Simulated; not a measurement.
# Where Cl_O puts its levels in the gap of HfO2 (P2_1/c)

Wanted: the transition levels of a substitutional impurity in HfO2 (P2_1/c), from a cell of 96 host atoms with 1 O taken out and 1 Cl put in.

Main program and level: unnamed code; place-levels on r2SCAN runs: charge-transition levels and formation energies with image-charge correction and potential alignment at the atomic sites; PAW set soft_1.

Report form: the programs' logs are mostly left out.

### Step 1. The structure

The cell holds 96 atoms: 32 Hf, 63 O and 1 Cl. Its edges and angles: a = 10.229 Å, b = 10.363 Å, c = 10.593 Å, α = 90.0°, β = 99.5°, γ = 90.0°. It derives from HfO2 (space group P2_1/c). Nearest the centre at fractional (0.724, 0.371, 0.489): Cl53 at 0.00 Å, Hf49 at 2.14 Å, Hf50 at 2.16 Å, Hf88 at 2.24 Å, Hf63 at 2.25 Å, O70 at 2.53 Å, O67 at 2.57 Å, O68 at 2.65 Å.

The host's dielectric constants go in as inputs: principal values (4.68, 5.06, 5.10) for the electrons alone, principal values (15.30, 19.46, 21.76) with the ions, computed on the host (DFPT, PBEsol, on the r2SCAN cell), and a cell off the functional's own equilibrium shifts the ionic part.

The cell's shortest repeat is 10.2 Å.

### Step 2. What was run first

A transition level is the Fermi level at which two charge states cost the same, so each charge needs its own total energy, at its own relaxed structure.

Each atom starts 0.05 Å or so off its site in a random direction. Forces are taken at one point at (¼, ¼, ¼). The cell holds 1 electron fewer than the neutral one, with a uniform background that keeps it neutral on the whole.

The sampling was tested on the host first: at the k-points planned (1x1x1 shifted 0.25 0.25 0.25) its energy lies 0.000 eV an atom from the dense-mesh value, under the bound of 0.02 eV set for this test; that bounds the host's error, not the defect's.

One of the inputs; charge, spin and start change from state to state.

qp1.relax/input.yaml

```yaml
crystal:
  lattice:
    - [5.11472524, 0.0, 0.00439096]
    - [0.0, 5.18131434, 0.0]
    - [-0.8752188, 0.0, 5.22383757]
  atoms:
    - { symbol: Hf, position: [0.27617734, 0.45817284, 0.70826142] }
    - { symbol: Hf, position: [0.72382266, 0.95817284, 0.79173858] }
    - { symbol: Hf, position: [0.72382266, 0.54182716, 0.29173858] }
    - { symbol: Hf, position: [0.27617734, 0.04182716, 0.20826142] }
    - { symbol: O, position: [0.44799697, 0.74237157, 0.97842192] }
    - { symbol: O, position: [0.55200303, 0.24237157, 0.52157808] }
    - { symbol: O, position: [0.55200303, 0.25762843, 0.02157808] }
    - { symbol: O, position: [0.44799697, 0.75762843, 0.47842192] }
    - { symbol: O, position: [0.06994267, 0.33347536, 0.34426322] }
    - { symbol: O, position: [0.93005733, 0.83347536, 0.15573678] }
    - { symbol: O, position: [0.93005733, 0.66652464, 0.65573678] }
    - { symbol: O, position: [0.06994267, 0.16652464, 0.84426322] }
  supercell: [2, 2, 2]
  defects: [{ substitution: { at: 52, symbol: Cl } }]
total_charge: 1
basis:
  ecutwfc: 500
  xc_grid: 2
hamiltonian:
  xc: r2scan
  pseudopotentials: { kind: paw, paw: { folder: soft_1 } }
kpoints:
  mp_grid: { grid: [1, 1, 1], shift: [0.25, 0.25, 0.25] }
scf:
  occupations: { method: fixed }
  max_iter: 80
output:
  forces: true
  charged_corrections:
    epsilon: [[5.04, 0.0, 0.14], [0.0, 5.06, 0.0], [0.14, 0.0, 4.74]]
    static_epsilon: [[21.35, 0.0, 1.58], [0.0, 19.46, 0.0], [1.58, 0.0, 15.71]]
relax:
  f_tol: 0.02
  max_steps: 80
  random_displacement: { amplitude: 0.05, seed: 3377 }
checkpoint:
  write: "../qp1.relax.run"
  compress: false
  write_wavefunctions: true
  write_every: 100000
```

Run with:

```console
> dft run input.yaml --threads 32 --pin off --max-ram 56524MiB --backend cuda --events-out ev --progress --plain --runs-dir out --max-vram 78GiB
```

Defect states can disperse in a cell of this size, so the energy is taken again at a 2×2×2 shifted mesh, on the relaxed structure.

The run of this state that the levels use, under r2SCAN:

qp1.point/input.yaml

```yaml
crystal:
  checkpoint: "../qp1.relax.run"
  host: checkpoint
total_charge: 1
basis:
  ecutwfc: 500
  xc_grid: 2
hamiltonian:
  xc: r2scan
  pseudopotentials: { kind: paw, paw: { folder: soft_1 } }
kpoints:
  mp_grid: { grid: [2, 2, 2], shift: [0.5, 0.5, 0.5] }
scf:
  occupations: { method: fermi_dirac, width: 0.01 }
  max_iter: 80
output:
  forces: true
  eigenvalues: true
  charged_corrections:
    epsilon: [[5.04, 0.0, 0.14], [0.0, 5.06, 0.0], [0.14, 0.0, 4.74]]
    static_epsilon: [[21.35, 0.0, 1.58], [0.0, 19.46, 0.0], [1.58, 0.0, 15.71]]
    defect_position: [0.723998, 0.371186, 0.489211]
  eigenstates: { localisation: true }
  populations: true
  band_densities: [{ bands: [v1, v1] }, { bands: [c1, c1] }]
  write_density: true
  write_potential: true
  volumetric_format: npy
  elf: true
checkpoint:
  read: "../qp1.relax.run"
  write: "../qp1.point.run"
  compress: false
  write_wavefunctions: false
  write_every: 100000
```

Relaxations under r2SCAN at one point at (¼, ¼, ¼); times on 1 × NVIDIA GB200 with 32 threads of Arm Neoverse V2, shared host:

```csv
charge,moment (μB),occupations,outcome,steps,largest displacement against the far atoms (Å),time
0,1,fixed,converged,8,0.31,20 s
+1,0,fixed,converged,7,0.34,9.7 s
```

Single points under r2SCAN at a 2×2×2 shifted mesh; times on 1 × NVIDIA GB200 with 32 threads of Arm Neoverse V2, shared host:

```
charge  moment (μB)  occupations    outcome   time
     0            1  fermi-dirac  converged   18 s
    +1            0  fermi-dirac  converged  6.4 s
```

Distances (Å) from Cl53 to the nearest atoms after relaxation with r2SCAN:

```csv
charge,moment (μB),1.,2.,3.,4.,5.,6.
0,1,Hf 2.36,Hf 2.40,Hf 2.51,Hf 2.53,O 2.66,O 2.68
+1,0,Hf 2.38,Hf 2.43,Hf 2.53,Hf 2.54,O 2.63,O 2.67
```

### Step 3. place-levels, r2SCAN

A charged cell interacts with its images and the background, and its potential has another zero than the host's. place-levels removes the first by a point-charge model, screened by the static dielectric constant since the ions have relaxed around the charge, and the second by comparing potentials at atoms far from the defect.

The host is a run of the defect-free crystal in the same cutoffs, grids and k-points, so that basis and sampling errors cancel in part in the differences. Its band edges come from a run of the primitive cell that searches the zone for them. The host is run in a cell of 24 atoms on a matching mesh. Chemical potentials are energies per atom of O (O2 molecule) and Cl (Cl2 molecule), run with the same functional and cutoff.

levels.point.yaml

```yaml
host:
  run: host.point.run
  levels_from: { run: edges.point.run }
states: [q0_M1.point.run, qp1.point.run]
geometry_from:
  q0_M1.point.run: q0_M1.relax.run
  qp1.point.run: qp1.relax.run
  host.point.run: host.relax.run
chemical_potentials:
  O:
    energy: -565.989614
    dataset: <sha256 of the dataset>
  Cl:
    energy: -1083.515636
    dataset: "<sha256 of the dataset>"
epsilon:
  - [5.04, 0.0, 0.14]
  - [0.0, 5.06, 0.0]
  - [0.14, 0.0, 4.74]
static_epsilon:
  - [21.35, 0.0, 1.58]
  - [0.0, 19.46, 0.0]
  - [1.58, 0.0, 15.71]
vertical:
  - { from: qp1.point.run, to: qp1.point_neutral.run }
```

Run with:

```console
> dft place-levels levels.point.yaml -- --threads 32 --pin off --max-ram 56524MiB --backend cuda --max-vram 78GiB
```

Wall time 0.24 s (32 threads of Arm Neoverse V2, shared host).

Under r2SCAN the gap is 4.60 eV, (+1/0) 4.55 eV.

Levels between the charges placed, in eV above the valence top:

```
        gap (eV)  (+1/0)
r2SCAN      4.60    4.55
```

Corrections by state:

```csv
charge,moment (μB),image terms and alignment (eV),band filling (eV),ε used,"over the lowest of its charge, as the program ranks them, band filling apart (eV)"
+1,0.0,0.207,-,"principal values (15.30, 19.46, 21.76)",0.000
0,1.0,0.000,-,-,0.000
```

The charged structures listed were also run neutral, and place-levels reads from each pair, by the potential or the spins, how wide the charge is by which they differ; that can be the carrier of either run.

```
charge  rms radius (Å)  spread where it is widest against the cell (Å)  wide from (Å)  reading
    +1             5.9                                            3.65           1.79     wide
```

The neutral runs of these pairs need not share the spin of the lowest neutral state, and very wide values only mean spread over the cell.

From the program's caveats on the states, each cut to its opening words:

- charge +1: it parts from the run at its places by a charge that spreads by about 3.7 Å along one vector (1.8 Å or more is wide), by its potential at epsilon [[5.04, 0, [...]
- charge +1: its alignment with the host at atomic sites is doubtful: the mean over the far sites moves by +0.0612 eV from their farther parts to their nearer, more than [...]
- charge +1, 0 (1 μB): its displacements don't fall off away from the defect: farther atoms stand 0.024 Å off the host's places
- charge 0 (1 μB): flagged: stability check not made

The host's formation energy from the elements is -3.796 eV per atom; it sets how far the chemical potentials can move.

Limit set by the element alone; other compounds of these elements are not counted. Chemical potentials from the elements' reference states: Hf 0.00 eV, O -5.69 eV, Cl 0.00 eV. Formation energy by charge state (Hf-rich; gap 4.60 eV):

```csv
charge,at valence top (eV),at conduction bottom (eV),correction included (eV)
+1,-3.21,1.39,0.21
0,1.34,1.34,0.00
```

(Fermi level (eV), lowest formation energy (eV)): (0.00, -3.21), (0.42, -2.79), (0.83, -2.37), (1.25, -1.95), (1.67, -1.54), (2.09, -1.12), (2.51, -0.70), (2.93, -0.28), (3.34, 0.14), (3.76, 0.55), (4.18, 0.97), (4.60, 1.34)

Limit set by the element alone; other compounds of these elements are not counted. Chemical potentials from the elements' reference states: O 0.00 eV, Hf -11.39 eV, Cl 0.00 eV. Formation energies (O-rich), with the Fermi level at the valence top and at the conduction bottom (gap 4.60 eV):

```csv
charge,at valence top (eV),at conduction bottom (eV),correction included (eV)
+1,2.49,7.08,0.21
0,7.04,7.04,0.00
```

Fermi level (eV), lowest formation energy (eV) and a bar from the least value:
```
     0.00       2.49 
     0.42       2.90 ###
     0.83       3.32 ######
     1.25       3.74 ########
     1.67       4.16 ###########
     2.09       4.57 ##############
     2.51       4.99 #################
     2.93       5.41 ###################
     3.34       5.83 ######################
     3.76       6.25 #########################
     4.18       6.66 ############################
     4.60       7.04 ##############################
```

### Step 4. The same at the relaxations' own k-points

The relaxations' own energies give the levels at their sampling, for comparison.

levels.relax_mesh.yaml

```yaml
host:
  run: host.relax.run
  levels_from: { run: edges.relax.run }
states: [q0_M1.relax.run, qp1.relax.run]
chemical_potentials:
  O:
    energy: -565.989614
    dataset: <sha256 of the dataset>
  Cl:
    energy: -1083.515636
    dataset: "<sha256 of the dataset>"
```

Run with:

```console
> dft place-levels levels.relax_mesh.yaml -- --threads 32 --pin off --max-ram 56524MiB --backend cuda --max-vram 78GiB
```

Wall time 0.1 s (32 threads).

Levels between neighbouring charges, in eV above the valence top:

```csv
,gap (eV),(+1/0)
"one point at (¼, ¼, ¼)",4.60,4.55
a 2×2×2 shifted mesh,4.60,4.55
```

Going from one point at (¼, ¼, ¼) to a 2×2×2 shifted mesh moves the levels that carry no band-filling term by up to 0.00 eV and formation energies against the elements by up to 0.00 eV.

### Step 5. place-levels, PBEsol

PBEsol on the same structure is run to see how far the result rests on the functional, though not on the errors that semilocal functionals share; the sampling changes too, to one point at (¼, ¼, ¼), so differences hold both changes.

qp1.pbesol/input.yaml

```yaml
crystal:
  checkpoint: "../qp1.relax.run"
  host: checkpoint
total_charge: 1
basis:
  ecutwfc: 420
  xc_grid: 2
hamiltonian:
  xc: pbesol
  pseudopotentials: { kind: paw, paw: { folder: soft_1 }, xc_functional: pbe }
kpoints:
  mp_grid: { grid: [1, 1, 1], shift: [0.25, 0.25, 0.25] }
scf:
  occupations: { method: fermi_dirac, width: 0.01 }
  max_iter: 80
output:
  forces: true
  eigenvalues: true
  charged_corrections:
    epsilon: [[5.04, 0.0, 0.14], [0.0, 5.06, 0.0], [0.14, 0.0, 4.74]]
    static_epsilon: [[21.35, 0.0, 1.58], [0.0, 19.46, 0.0], [1.58, 0.0, 15.71]]
    defect_position: [0.723998, 0.371186, 0.489211]
  eigenstates: { localisation: true }
  populations: true
  band_densities: [{ bands: [v1, v1] }, { bands: [c1, c1] }]
  write_density: true
  write_potential: true
  volumetric_format: npy
checkpoint:
  write: "../qp1.pbesol.run"
  compress: false
  write_wavefunctions: false
  write_every: 100000
```

The job ended after 3.6 s (1 × NVIDIA GB200 with 32 threads; peak memory 1.5 GiB; 18 s of CPU time).

levels.pbesol.yaml

```yaml
host:
  run: host.pbesol.run
states: [q0_M1.pbesol.run, qp1.pbesol.run]
geometry_from:
  q0_M1.pbesol.run: q0_M1.relax.run
  qp1.pbesol.run: qp1.relax.run
  host.pbesol.run: host.relax.run
chemical_potentials:
  O:
    energy: -558.291301
    dataset: <sha256 of the dataset>
  Cl:
    energy: -1060.712045
    dataset: "<sha256 of the dataset>"
```

Run with:

```console
> dft place-levels levels.pbesol.yaml -- --threads 32 --pin off --max-ram 56524MiB --backend cuda --max-vram 78GiB
```

Wall time 0.14 s (32 threads).

Under PBEsol the gap is 3.98 eV, (+1/0) 3.99 (outside the gap) eV.

### Step 6. The ladder

Levels between neighbouring charges, in eV above each run's own valence top:

```
                                        gap (eV)  (+1/0)  GPU time a state at this stage (restarts are quicker than cold starts)
            r2SCAN, 2×2×2 shifted mesh      4.60    4.55                                                                    12 s
PBEsol on r2SCAN structures, (¼, ¼, ¼)      3.98    3.99                                                                   5.9 s
```

### Step 7. Results

* gap of the host: 4.60 eV (r2SCAN)
* level (plus 1/0): 4.55 eV above the valence top
* lowest of the charges placed, just above the valence top (0.02 eV): +1
* lowest of the charges placed, just below the conduction bottom (0.02 eV): 0
* lowest formation energy at mid-gap of the charges run, Hf-rich: -0.91 eV
* lowest formation energy at mid-gap of the charges run, O-rich: 4.78 eV

**Reading.** Of the charges placed (0 and +1), the lowest changes at 4.55 eV (+1/0) above the valence top, in a gap of 4.60 eV. (+1/0) lies nearer to a band edge than the share of the finite-size correction in it (0.21 eV), and that correction holds for a localised charge alone. (+1/0) lies 0.05 eV from a band edge, less than the doubt on such levels. Charges above +1 and below 0 were not placed, so these runs say nothing of levels that involve them. States placed: +1 at 0 μB; 0 at 1 μB. Other spin states or structures, where not listed, weren't placed. Cl is taken at its element; compounds, which aren't counted here, bound the chemical potentials and would shift these formation energies. Going from one point at (¼, ¼, ¼) to a 2×2×2 shifted mesh moves the levels that carry no band-filling term by up to 0.00 eV and formation energies against the elements by up to 0.00 eV. The program doubts the alignment of potentials for at least one state, a sign that the cell is small. Keep in mind: r2SCAN makes the gap too small and tends to spread out bound carriers; where a gas molecule sets a chemical potential or the host's formation energy, its binding is uncorrected; spin–orbit coupling, which can matter with heavy atoms, is left out.

[Logs are printed without paths, hosts, clocks, repeated set-up lines and the standing remarks that a program may print on its own settings, such as how far it seeks lower states.]

[Hosts, paths, dates, database ids (printed as entryN), source tags and the programs' standing remarks are cut or masked in the printed files.]

[Where a table of states has a column of steps, it counts the stored structures, which are thinned; the runs took as many ionic steps or more.]

[A defect's name tells the site on which it was built; relaxed atoms can leave that site.]

[For some hosts the program warned that the k-mesh of the response run may be too coarse for force constants and the static dielectric constant; such warnings are not shown here.]
